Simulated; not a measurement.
# Second-order optical response of WSeS (model structure)

How strongly does WSeS (model structure) double the frequency of light? The cell was made here by substitution or stacking, whether or not such a phase is known.

Method: DFT, PBE, plane-wave PAW, default files, scalar-relativistic, independent-particle optical response without local fields.

## Step 1: The structure

The cell holds 3 atoms: 1 W, 1 Se and 1 S. Its edges and angles: a = 3.273 Å, b = 3.273 Å, c = 30.288 Å, α = 90.0°, β = 90.0°, γ = 60.0°. The S of the upper face replaced by Se in a single layer of WS2. Vacuum lies along c. The height across the vacuum is the one that the program set for its solve, not the one typed.

## Step 2: Relaxation

Spectra hang on bond lengths, so the cell is first brought to its minimum.

This step: DFT, PBE, plane-wave PAW, default files, scalar-relativistic, relaxation.

input.yaml

```yaml
crystal:
  lattice:
    - [3.27260484, 0.0, 0.0]
    - [1.63630242, 2.83415893, 0.0]
    - [0.0, 0.0, 19.130357]
  atoms:
    - { symbol: W, position: [0.33333333, 0.33333333, 0.4989817] }
    - { symbol: Se, position: [0.0, 0.0, 0.58478563] }
    - { symbol: S, position: [0.0, 0.0, 0.41521437] }
  periodic: [true, true, false]
kpoints:
  mp_grid: { grid: [9, 9, 1] }
scf:
  occupations: { method: fermi_dirac, width: 0.05 }
hamiltonian:
  xc: pbe
  pseudopotentials: { kind: paw }
output:
  forces: true
  stress: true
relax:
  f_tol: 0.02
  max_steps: 50
  cell: {}
```

Command:

```bash
$ dft run input.yaml --threads 4 --pin off --max-ram 8192MiB --backend cpu --events-out ev --progress --plain --runs-dir out
```

Numbers of over 12 decimals in the logs are rounded to 6 here.

The log of the run:

```text
[...]
F+E_penalty+E_count = -16758.01820909 eV   max|allowed force component| = 7.135e-3 eV/Å   (the final SCF, on the basis selected at the relaxed cell)
  cell:  # Å, volume = 277.4427 Å³
    - [3.252270, 0, 0]
    - [1.626135, 2.816549, 0]
    - [0, 0, 30.287917]
  atoms:
    - { symbol: W, position: [0.333333, 0.333333, 0.313662] }
    - { symbol: Se, position: [-4.7729779775265075e-17, -7.093091557704896e-17, 0.370215] }
    - { symbol: S, position: [-4.7871352674490706e-17, -7.093091557704896e-17, 0.262904] }
[key lines of the parts left out:]
SCF converged after 7 iterations
Free energy (F): -16758.018209 eV
Fermi energy:    -4.571861 eV
P = ½ c Tr σ = 0.0090 N/m
```

The job ended after 7.1 s (4 threads of AMD EPYC 7R13 (Zen 3), shared host; peak memory 0.64 GiB).

With the open boundary the program solves in a cell lengthened to 30.3 Å along the normal; volumes below are of that cell.

The steps of the relaxation:

```tsv
step	energy less that of the first step (eV)	largest force component (eV/Å)	volume (Å³)
1	0.0000	1.9869	280.92
2	-0.0439	1.2102	276.93
3	-0.0715	0.0499	278.03
4	-0.0716	0.0072	277.44
5*	-0.0715	0.0071	277.44
```

Relaxation steps marked * repeat the geometry before them on a plane-wave basis chosen anew for their cell, so energy and pressure can jump there.

The run keeps the 6 symmetry operations that it works with, so distortions that break them were not tested.

```tsv
cell as run	before	after	change
a (Å)	3.273	3.252	-0.6 %
b (Å)	3.273	3.252	-0.6 %
```

The atoms that moved most (Å, along periodic axes as changes of fractional coordinates times the final cell, across vacuum about the mean position):

```tsv
atom	dx	dy	dz	length
W1	0.000	0.000	-0.046	0.046
Se2	0.000	0.000	0.026	0.026
S3	0.000	0.000	0.020	0.020
```

Final coordinates:

```
W Se S
1.0
     3.25227    0.00000    0.00000
     1.62614    2.81655    0.00000
     0.00000    0.00000   30.28792
W Se S
1 1 1
Cartesian
  1.6261 0.9388 9.5002
  0.0000 0.0000 11.2130
  0.0000 0.0000 7.9628
```

The relaxation ends with a largest force component of 0.0071 eV/Å.

## Step 3: Ground state and bands

First the ground state: is it a metal or has it a gap?

This step: DFT, PBE, plane-wave PAW, default files, scalar-relativistic, ground state.

input.yaml

```yaml
crystal:
  lattice:
    - [3.2522701324, 0.0, 0.0]
    - [1.6261350662, 2.8165485546, 0.0]
    - [0.0, 0.0, 30.2879174815]
  atoms:
    - { symbol: W, position: [0.3333333333, 0.3333333333, 0.3136624717] }
    - { symbol: Se, position: [0.0, 0.0, 0.3702151274] }
    - { symbol: S, position: [0.0, 0.0, 0.2629043999] }
  periodic: [true, true, false]
kpoints:
  mp_grid: { grid: [9, 9, 1] }
  band_path:
    path:
      - [0.0, 0.0, 0.0]
      - [0.0, -0.5, 0.0]
      - [0.33333333, -0.33333333, 0.0]
      - [0.0, 0.0, 0.0]
    npoints: 20
scf:
  occupations: { method: fermi_dirac, width: 0.05 }
  n_extra_bands: 7
hamiltonian:
  xc: pbe
  pseudopotentials: { kind: paw }
output:
  forces: true
  stress: true
  populations: true
  write_bands: true
```

The log of the run:

```text
[...]
Crystal: 3 atoms, lattice volume = 277.443 Å³
Basis set: ecut = 420 eV, 5525 PW (Γ), exchange–correlation on 48×48×432 points (8 copies of the dense FFT grid, shifted against one another)
Bands: 25, of which v1, the nominal top of the filled ones, is band 18 counted from 1 (17 counted from 0)
[...]
k-points: 12 of 81 (time reversal used)
[...]
SCF 1 converged in 9 iterations: F = -16758.018209 eV  dr2 = 3.98e-8
[...]
SCF converged after 9 iterations
Free energy (F): -16758.018209 eV
[...]
Fermi energy:    -4.572030 eV
[...]
```

Run time: 5.1 s. Hardware: 4 threads; peak memory 0.73 GiB.

This step gave:

* free energy: -16758.0182 eV
* Fermi energy: -4.572 eV
* gap by band count: 1.698 eV
* electrons: 36
* symmetry operations: 6
* gap on the path: 1.698 eV
* least direct gap on the path: 1.698 eV

There is a gap, 1.70 eV on the path. The cell is left with forces up to 0.01 eV/Å after its relaxation.

## Step 4: Spectrum

The spectrum is a sum over vertical transitions between filled and empty bands at the fixed density, so many empty bands are needed.

This step: DFT, PBE, plane-wave PAW, default files, scalar-relativistic, independent-particle optical response without local fields.

input.yaml, the sections that differ from step 3:

```yaml
kpoints:
  mp_grid: { grid: [9, 9, 1] }
scf:
  occupations: { method: fixed }
output:
  optics:
    e_range: [0, 15]
    de: 0.05
    sigma: 0.1
    nscf_kmesh: { grid: [18, 18, 1] }
    bands: { spectra_wanted_up_to: 15 }
# crystal, hamiltonian: as in step 3
```

The log of the run:

```text
[...]
Crystal: 3 atoms, lattice volume = 277.443 Å³
Basis set: ecut = 420 eV, 5525 PW (Γ)
Bands: 22, of which v1, the nominal top of the filled ones, is band 18 counted from 1 (17 counted from 0)
Symmetry: 6 space group operations
[...]
k-points: 12 of 81 (time reversal used)
[...]
SCF iter   1: F=—  HF=-16758.018458 eV  |F-HF|=—  |Δ(HF+E_count)|=         —  Δρ=2.67e-3  dr2=1.08e-1  ethr=1.77e-3  ⟨swp⟩=7.2  Hψ=1428  notcnv=0  defer=22
[...]
SCF iter  12: F=-16758.018215 eV  HF=-16758.018215 eV  |F-HF|=7.28e-12  |Δ(HF+E_count)|=  3.64e-11  Δρ=1.44e-8  dr2=1.73e-12  ethr=1.00e-12  ⟨swp⟩=11.8  Hψ=1382  notcnv=0
SCF 1 converged in 12 iterations: F = -16758.018215 eV  dr2 = 1.73e-12
[...]
NSCF: frozen V_eff on 37 k-points
[...]
output.optics: what the bands over the 69 summed would add to eps1, eps2 and the energy-loss function is held between a lower and an upper bound (7 Lanczos steps). eps1, eps2 and their loss function (loss_summed_bands) are given on every row as the summed bands alone make them. Along an axis, on a row where the two bounds hold the loss function to about 1 % of the greater of itself and 0.5 % of |1/eps|, its cell (loss_completed) is given, with the completed eps1 and eps2 that it is formed of (a cell that is left empty reads nan in the table and null in the record). The two bounds hold it so along every axis on all 301 rows up to 15.000 eV. [rest of the remark cut]
SCF converged after 12 iterations
Free energy (F): -16758.018215 eV
[...]
Internal energy: -16758.018215 eV  (E = F + TS)
E sigma→0 (E₀):  -16758.018215 eV
Fermi energy:    -5.423929 eV
[...]
--- Band table (eV; the first three rows and the last of 12) ---
  k-point 0: bands = [... 14 lower, -7.6266, -6.6946, -6.6946, -5.4841, -2.5207, -2.5207, -2.2859, -2.2859]
  k-point 1: bands = [... 14 lower, -7.9369, -6.9370, -6.7235, -5.5790, -2.9065, -2.6800, -2.5275, -2.1570]
  k-point 2: bands = [... 14 lower, -7.9294, -7.1055, -7.0228, -6.0567, -3.3717, -2.8732, -2.4985, -1.5514]
  k-point 11: bands = [... 14 lower, -9.2027, -8.6565, -7.7325, -5.4239, -3.7264, -2.3214, -1.6783, -0.2467]
```

The job ended after 42 s (4 threads; peak memory 1.5 GiB).

Read-outs, printed or worked out from the files:

| Quantity | Value |
| --- | --- |
| static polarisability along x | 7.147 Å |
| onset (0.5 % absorbance, or the direct gap if higher) | 1.698 eV |
| strongest absorbance peak | 4.019 eV |
| peak absorbance | 20.61 % |
| least direct gap on the mesh | 1.698 eV |
| bands summed | 69 |
| spectra valid up to | 21.86 eV |
| program's estimate of the k-sum error in Im epsilon | 0.11 % |
| electrons in the f-sum | 22.38 |

The absorbance of the free sheet, E ∥ x or y has structure finer than the step of the table below, so its rows give means over 0.5 eV, whole bins alone (the curve runs from 0 to 15 eV). Peaks (eV: height): 3.05: 20.4, 4.00: 20.6, 5.35: 17.9, 6.40: 18.9, 7.05: 18.1, 8.20: 11.2, 10.90: 14.9.

The absorbance of the free sheet, E ∥ x or y by photon energy; means over each step:

```tsv
photon energy (eV)	absorbance of the free sheet, E ∥ x or y (%)
1.0	0
1.5	0.555
2.0	4.24
2.5	11.8
3.0	17.3
3.5	14.8
4.0	18.5
4.5	16.5
5.0	13.8
5.5	16.6
6.0	15.0
6.5	16.3
7.0	14.9
7.5	8.64
8.0	10.5
8.5	9.12
9.0	9.97
9.5	11.5
10.0	12.2
10.5	13.2
11.0	13.8
11.5	11.7
12.0	10.5
12.5	10.8
13.0	9.41
13.5	7.84
14.0	7.86
14.5	7.33
```

## Step 5: Second-order susceptibility

Perturbation theory gives the static χ(2) as a third derivative of the energy, with local fields and without empty bands; it vanishes with a centre of inversion.

This step: DFT, PBE, plane-wave PAW, default files, scalar-relativistic, static second-order response by perturbation theory.

input.yaml: that of step 4 with these lines changed.

```diff
@@ -17,8 +17,3 @@
   pseudopotentials: { kind: paw }
-output:
-  optics:
-    e_range: [0, 15]
-    de: 0.05
-    sigma: 0.1
-    nscf_kmesh: { grid: [18, 18, 1] }
-    bands: { spectra_wanted_up_to: 15 }
+dielectric:
+  raman: true
```

The log of the run:

```text
[...]
Crystal: 3 atoms, lattice volume = 277.443 Å³
Basis set: ecut = 420 eV, 5525 PW (Γ), exchange–correlation on 48×48×432 points (8 copies of the dense FFT grid, shifted against one another)
Bands: 22, of which v1, the nominal top of the filled ones, is band 18 counted from 1 (17 counted from 0)
[...]
k-points: 25 of 81 (irreducible under 2 space group operations, time reversal used)
[...]
SCF 1 converged in 11 iterations: F = -16758.018209 eV  dr2 = 8.35e-11
[...]
DFPT response loops at Γ: preconditioner auto → none (the input reference at scf.mixing.eps_inf says where Resta's filter doesn't serve); β = 0.50; Broyden in place of MSR1
[...]
Bands: 19, of which v1, the nominal top of the filled ones, is band 18 counted from 1 (17 counted from 0)
k-points: 171
[...]
SCF 1 converged in 7 iterations: F = -16758.008252 eV  dr2 = 4.79e-11
[...]
SCF converged after 11 iterations
Free energy (F): -16758.018209 eV
[...]
Fermi energy:    -5.424086 eV
[...]
ε∞ (high-frequency dielectric tensor):
[...]
α∞ (the layer's polarisability for a field applied outside it; Å, Gaussian; ε∞ is over the cell's 30.288 Å):
[...]
solved inside a basis spanned on kpoints, on 18×18×2 k-points transformed towards the longest dipole: ε∞ is read to err by 1.0e-2, Z* by 1.7e-2 e (field_mesh: kpoints solves on kpoints); Z* is corrected for what the basis lacks
[...]
```

The job ended after 8.5 min (4 threads; peak memory 2.8 GiB).

Numbers from this step:

```
largest chi(2) component at low energy : 17.34 nm pm/V
```

Static second-order susceptibility; symmetry ties some of these components together, cell value times cell height. Chi2, by row:

```tsv
component	χ(2) (nm·pm/V)
xxy	17.34
xxz	-1.41
yyy	-17.34
yyz	-1.41
zzz	-0.09
```

## Step 6: Results

```json
{"gap on the path": "1.70 eV", "least direct gap on the path": "1.70 eV", "static polarisability along x": "7.15 Å", "onset (0.5 % absorbance, or the direct gap if higher)": "1.70 eV", "strongest absorbance peak": "4.02 eV", "peak absorbance": "20.6 %", "largest chi(2) component at low energy (second-order susceptibility)": "17.3 nm pm/V"}
```

In words: The largest component at low energy is 17.3 nm pm/V. In the base spectrum excitons and phonon-assisted transitions are missing, and so are local fields; PBE gaps are as a rule too small, which pulls the onset down and the polarisability up. In the base run ε includes the program's bounded estimate of what the bands above those summed add. Spin-orbit coupling is left out although heavy atoms are present. In the base run the cell is 30.3 Å high, and the in-plane polarisability is (ε − 1) times that height over 4π; a run in another cell uses its own height.

[Logs are printed without paths, hosts, clocks, repeated set-up lines and the standing remarks that a program may print on its own settings, such as how far it seeks lower states.]

[Hosts, paths, dates, database ids (printed as entryN), source tags and the programs' standing remarks are cut or masked in the printed files.]
